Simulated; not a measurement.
# H_i (bond centre, by O) (+1) in a 56-atom cell of Na2WO4 (Fd-3m), part 2 of 2

How does the lattice of Na2WO4 (Fd-3m) respond to H_i (bond centre, by O) at charge +1, and which states lie at the filling edge? The model is a cell of 56 host atoms with 1 H put in.

Plane-wave PAW DFT, PBEsol; relaxation and single points of a defect supercell at fixed charge in a uniform background.

So far: The starting structure; Relaxation, PBEsol.

### Step 3. Single point

Level of this step: plane-wave PAW DFT, PBEsol; single point of a charged defect supercell on the structure relaxed with PBEsol.

This run also reports how far each state near the gap is spread.

File qp1.point/input.yaml:

```yaml
crystal:
  checkpoint: "../qp1.relax_smeared.run"
  host: checkpoint
total_charge: 1
basis:
  ecutwfc: 420
  xc_grid: 2
hamiltonian:
  xc: pbesol
kpoints:
  mp_grid: { grid: [1, 1, 1] }
scf:
  occupations: { method: fermi_dirac, width: 0.01 }
  max_iter: 80
output:
  forces: true
  eigenvalues: true
  charged_corrections:
    epsilon: 2.87
    static_epsilon: 6.09
    defect_position: [0.442943, 0.442943, 0.442943]
  eigenstates: { localisation: true }
  populations: true
  band_densities: [{ bands: [v1, v1] }, { bands: [c1, c1] }]
  write_density: true
  write_potential: true
  volumetric_format: npy
checkpoint:
  read: "../qp1.relax_smeared.run"
  write: "../qp1.point.run"
  compress: false
  write_wavefunctions: false
  write_every: 100000
```

The run is started by

```sh
dft run input.yaml --threads 4 --pin off --max-ram 7536MiB --backend cpu --events-out ev --progress --plain --runs-dir out
```

Numbers of over 12 decimals in the logs are rounded to 6 here.

Output:

```text
[...]
crystal.checkpoint: the structure is that of <dir>, a `relax` run, at its step 20: its result, under pbesol at a charge of 1 e; 57 atoms read, 0 with a starting moment; crystal.structure_sha256 for this input is
[...]
Crystal: 57 atoms, lattice volume = 755.835 Å³
Basis set: ecut = 420 eV, 14771 PW (Γ), exchange–correlation on 128×128×128 points (8 copies of the dense FFT grid, shifted against one another)
Bands: 281, of which v1, the nominal top of the filled ones, is band 224 counted from 1 (223 counted from 0)
Symmetry: 1 space group operations
[...]
k-points: 1
[...]
Stability of the state it starts from, as read at its close in the unpolarized treatment: not read negative (Ritz values of 1 − χ₀K, real part plus size of imaginary part, from 1.1 to 1.7, by its mixing steps under no symmetry)
[...]
SCF iter   1: F=—  HF=-123675.304503 eV  |F-HF|=—  |Δ(HF+E_count)|=         —  Δρ=3.41e-6  dr2=7.93e-8  ethr=5.60e-11  ⟨swp⟩=3.0  Hψ=442  notcnv=0
[...]
SCF iter   2: F=-123675.304503 eV  HF=-123675.304503 eV  |F-HF|=1.05e-9  |Δ(HF+E_count)|=   4.39e-9  Δρ=1.71e-6  dr2=2.58e-8  ethr=1.77e-11  ⟨swp⟩=9.0  Hψ=1531  notcnv=0
SCF 1 converged in 2 iterations: F = -123675.304503 eV  dr2 = 2.58e-8
[...]
SCF converged after 2 iterations
Free energy (F): -123675.304503 eV
[...]
Internal energy: -123675.304503 eV  (E = F + TS)
E sigma→0 (E₀):  -123675.304503 eV
Fermi energy:    6.581375 eV
[...]
--- Forces (eV/Å), atoms counted from 1 ---
  atom   1  Na     0.00073953     0.00011695     0.00041377
  atom   2  Na    -0.00025327    -0.00085424     0.00019983
  [... 6 atoms left out ...]
  atom   9  Na     0.00057470    -0.00008319     0.00012849
  [... 14 atoms left out ...]
  atom  24  W     -0.00269342    -0.00459076    -0.00070134
  atom  25  O      0.00295085    -0.00018035    -0.00633011
  [... 8 atoms left out ...]
  atom  34  O     -0.00013502    -0.00023820    -0.00027836
  [... 7 atoms left out ...]
  atom  42  O     -0.00274920     0.00149384     0.00149049
  [... 4 atoms left out ...]
  atom  47  O      0.00026651     0.00027581     0.00079768
  [... 4 atoms left out ...]
  atom  52  O      0.00244761     0.00167660    -0.00272380
  atom  53  O      0.00244048     0.00126153     0.00420815
  [... 3 atoms left out ...]
  atom  57  H      0.00383530    -0.00050445    -0.00017044
  max |Σ_I F_I| component: 2.15e-4 eV/Å
--- Charged-cell corrections in eV (Makov–Payne, q = +1.000 e, ε = 2.870 of the electrons, 6.090 with the ions) ---
[...]
E_corr1          = +0.781392  (monopole, q²α_M/2εL)
  F Makov-Payne    = n/a  (the rows are of the electrons' constant alone; dft place-levels tells what screens the charge)
[...]
--- Band table (eV) ---
[...]
--- Löwdin populations: 57 sites ---
  site symbol       q [e]
     0     Na      8.2597
     1     Na      8.2622
  [... 6 atoms left out ...]
     8     Na      8.2587
  [... 14 atoms left out ...]
    23      W     12.2283
    24      O      6.7338
  [... 8 atoms left out ...]
    33      O      6.7349
  [... 7 atoms left out ...]
    41      O      6.6552
  [... 4 atoms left out ...]
    46      O      6.6431
  [... 4 atoms left out ...]
    51      O      6.6544
    52      O      6.6930
  [... 3 atoms left out ...]
    56      H      0.6654
  spilling = 0.004532 (of n_electrons = 448.000000)
--- Band densities, each state counted as filled ---
  window                                       electrons  max residual (eV)  cut levels
  bands: [v1, v1]                               2.000000             2.7e-9           0
  bands: [c1, c1]                               2.000000             4.4e-5           0
```

Wall time 2.4 s (4 threads of Intel Xeon Platinum 8488C (Sapphire Rapids), shared host); peak memory 0.97 GiB.

States next to the filling edge at the first k-point, on the run's own zero (eigenstates.tsv). The participation number counts the atoms that a state is spread over, of 57; bands count from 0.

| spin | band | energy (eV) | occupation | participation | largest share on | share |
| --- | --- | --- | --- | --- | --- | --- |
| both | 218 | 4.365 | 2.00 | 18.9 | O30 | 0.12 |
| both | 219 | 4.381 | 2.00 | 20.6 | O40 | 0.10 |
| both | 220 | 4.408 | 2.00 | 14.3 | O27 | 0.12 |
| both | 221 | 4.451 | 2.00 | 19.4 | O32 | 0.10 |
| both | 222 | 4.456 | 2.00 | 16.1 | O36 | 0.11 |
| both | 223 | 4.461 | 2.00 | 18.7 | O32 | 0.08 |
| both | 224 | 8.695 | 0.00 | 3.8 | W24 | 0.47 |
| both | 225 | 9.043 | 0.00 | 3.2 | W24 | 0.52 |
| both | 226 | 9.308 | 0.00 | 27.1 | W17 | 0.12 |
| both | 227 | 9.473 | 0.00 | 5.7 | W17 | 0.39 |
| both | 228 | 9.533 | 0.00 | 4.5 | W17 | 0.44 |

Under PBEsol at the zone centre alone, the highest filled state is spread over 19 of 57 atoms, and the lowest empty one, 4.23 eV above it, is spread over 4 of 57 atoms.

Valence electrons by atom (Löwdin), nearest atoms first, with the excess over far atoms of the same element, which can also hold differences between inequivalent host sites (the log counts sites from 0):

| atom | distance from the centre (Å) | electrons | excess |
| --- | --- | --- | --- |
| O53 | 0.92 | 6.693 | -0.036 |
| W24 | 1.01 | 12.228 | -0.030 |
| H57 | 1.66 | 0.665 | - |
| O52 | 2.24 | 6.654 | -0.075 |
| O42 | 2.31 | 6.655 | -0.074 |
| O47 | 2.34 | 6.643 | -0.086 |
| O25 | 3.05 | 6.734 | 0.005 |
| Na9 | 3.08 | 8.259 | -0.003 |

Smooth density of the highest filled band in the ac plane at fractional y = 0.443, through the centre, with atoms of O within 0.45 Å of it.

Values in units of 1e-2 Å⁻³, 13 rows by 16 columns, each cell a mean:
```
0.0 0.0 0.0 0.0 0.0 0.0 0.0 0.0 0.0 0.0 0.0 0.0 0.2 1.4 1.6 0.1
0.0 0.0 0.0 0.0 0.1 0.4 0.2 0.0 0.0 0.0 0.0 0.0 0.5 4.9 7.4 0.3
0.0 0.0 0.0 0.0 0.1 0.2 0.1 0.0 0.0 0.0 0.0 0.0 0.2 0.7 0.7 0.1
0.0 0.1 0.2 0.1 0.0 0.0 0.0 0.0 0.0 0.1 0.1 0.0 0.0 0.0 0.0 0.0
0.0 0.2 0.4 0.1 0.0 0.0 0.0 0.0 0.0 0.2 0.3 0.0 0.0 0.0 0.0 0.0
0.0 0.0 0.0 0.0 0.0 0.0 0.0 0.0 0.0 0.0 0.0 0.0 0.0 0.0 0.0 0.0
0.0 0.0 0.0 0.0 0.0 0.0 0.0 0.0 0.0 0.0 0.0 0.0 0.0 0.1 0.0 0.0
0.0 0.0 0.0 0.0 0.0 0.0 0.0 0.0 0.0 0.0 0.0 0.1 0.6 1.6 0.5 0.0
0.0 0.0 0.0 0.0 0.0 0.0 0.0 0.0 0.0 0.0 0.0 0.1 0.9 2.9 1.0 0.0
0.1 0.3 0.3 0.1 0.0 0.0 0.0 0.0 0.1 0.4 0.5 0.1 0.1 0.3 0.1 0.0
0.4 3.8 3.8 0.6 0.0 0.0 0.0 0.0 0.2 1.7 2.9 0.7 0.0 0.0 0.0 0.0
0.3 5.3 5.3 0.4 0.0 0.0 0.0 0.0 0.1 0.5 0.9 0.2 0.0 0.0 0.0 0.0
0.0 0.1 0.1 0.0 0.0 0.0 0.0 0.0 0.0 0.0 0.0 0.0 0.0 0.0 0.0 0.0
```
Columns run along a (9.1 Å), rows up along c (9.1 Å). Atoms in or near the plane, at fractional coordinates: O at (0.62, 0.62).

Smooth density of the lowest empty band in the ac plane at fractional y = 0.443, through the centre, with atoms of O within 0.45 Å of it.

Ten steps, logarithmic in the rise over the least value, from '0' (0.00 Å⁻³) to '9' (0.43 Å⁻³), each cell a mean:
```
00000000000000000000000000
00000000000000000000000000
00000000000000000000000000
00000000000000000000000000
00000000000000000000000000
00000000000000012110000000
00000000000000134421000000
00010000000000168641000000
00000000000012279841000000
00000000012333247520000000
00000000013688621000000000
00000000003699851000000000
00000000001256531000000000
00000000012577510000000000
00000000012466530000000000
00000000001345420000000000
00000000000122210000000000
00000000000011000000000000
00000000000000000000000000
00000000000000000000000000
00000000000000000000000000
00000000000000000000000000
00000000000000000000000000
00000000000000000000000000
```
Columns run along a (9.1 Å), rows up along c (9.1 Å). Atoms in or near the plane, at fractional coordinates: O at (0.62, 0.62).

Electrostatic potential energy in the ac plane at fractional y = 0.443, through the centre, with atoms of O within 0.45 Å of it. With pseudopotentials it is smooth inside the atoms' cores, unlike the true potential.

Values in eV, 13 rows by 16 columns, each cell a mean:
```
-24  -8   7  11  11  10   9   9   8   3   1   7  10   6  -8 -21
  2   6   9  11  10   2   2  10   7  -4 -11   4  10   0 -18  -1
 11  11  11  10  10   8   9  11   9   6   5   8  10  10   8  10
 11  10   8   9   9  10  11  10  10   8   8  10   9   7   6   8
  9   3  -7   8  10  10   8   5   3 -16 -20   6   8  -4 -12   4
  9   9   7  10  11   9   1 -17 -22 -18  -8   8   9   3  -1   6
  8   8   8  10  10   8  -2 -24 -28 -15   5  10  11  10   9   9
  7  -1  -1   7  10   6  -4  -5  -8   0   8  11  11   7   8   9
  7  -2  -1   7  10  10   8   8   8   9  10  11  10   5   7  10
 10   9   8   9  10   9   9  10  11  11  11  10  10  11  11  11
  9   5   5  10   8   4   2   7  10   9   6  10  10  11  10  10
 -5 -16 -11   9   8  -2  -5   5   9   8   5  10  11  10   6  -3
-27 -14   5  10  10   7   6   8   9   9   9  10  11   9  -2 -25
```
Columns run along a (9.1 Å; values clipped at the 3rd and 97th percentile), rows up along c (9.1 Å). Atoms in or near the plane, at fractional coordinates: O at (0.62, 0.62).

From the caveats of place-levels on the PBEsol run of this state at the zone centre alone, each cut to its opening words:

- charge +1: it parts from the run at its places by a charge that spreads by about 2 Å along one vector (1.6 Å or more is wide), by the spins about the atoms, where the [...]
- charge +1: its only k-point is the zone centre, where a defect's energies can be off by tenths of an eV or more
- charge +1: its alignment with the host at atomic sites is doubtful: the mean over the far sites moves by +0.0843 eV from their farther parts to their nearer, more than [...]
- charge +1: its displacements don't fall off away from the defect: farther atoms stand 0.043 Å off the host's places

### Step 4. Results

* charge: +1
* total moment: none, the run has no spin polarisation
* energy gained in the first finished relaxation of this state as set up: 23.46 eV, from the start as set up
* largest displacement from the places given at the start: 1.65 Å
* neighbours of H57: O 1.06, O 1.51, Na 2.17, W 2.37, W 2.56, O 2.68 Å
* highest filled state at the first k-point: spread over 19 of 57 atoms
* lowest empty state at the first k-point: 4.23 eV above it, spread over 4 of 57 atoms

**Reading.** At charge +1 the cell relaxes by 23.46 eV from its start (a figure that depends in part on that start) in its first finished relaxation; after the last one (PBEsol) atoms stand up to 1.65 Å from the places given at the start; at the first k-point the highest filled state is spread over 19 of 57 atoms and the lowest empty one lies 4.23 eV above it. place-levels (PBEsol) holds charge +1 at 0 μB. The energy fell by 23.461 eV from the randomly displaced start; against the sites as typed, H57 ends farthest off, by 1.65 Å, once the mean shift is taken out. H57 ends 1.66 Å from where it was put, so the defect's name tells the start alone. Against a neutral run at the same places, place-levels reads the difference in charge as wide (1.95 Å where it is widest against the cell, wide from 1.58 Å); the carrier so read can be that of either run. Keep in mind: sampling at the zone centre alone can move energies of charged and open-shell states by tenths of an eV or more in cells of this size; PBEsol makes the gap too small and tends to spread out bound carriers; spin–orbit coupling, which can matter with heavy atoms, is left out.

[Logs are printed without paths, hosts, clocks, repeated set-up lines and the standing remarks that a program may print on its own settings, such as how far it seeks lower states.]

[Hosts, paths, dates, database ids (printed as entryN), source tags and the programs' standing remarks are cut or masked in the printed files.]

[A defect's name tells the site on which it was built; relaxed atoms can leave that site.]

[For some hosts the program warned that the k-mesh of the response run may be too coarse for force constants and the static dielectric constant; such warnings are not shown here.]
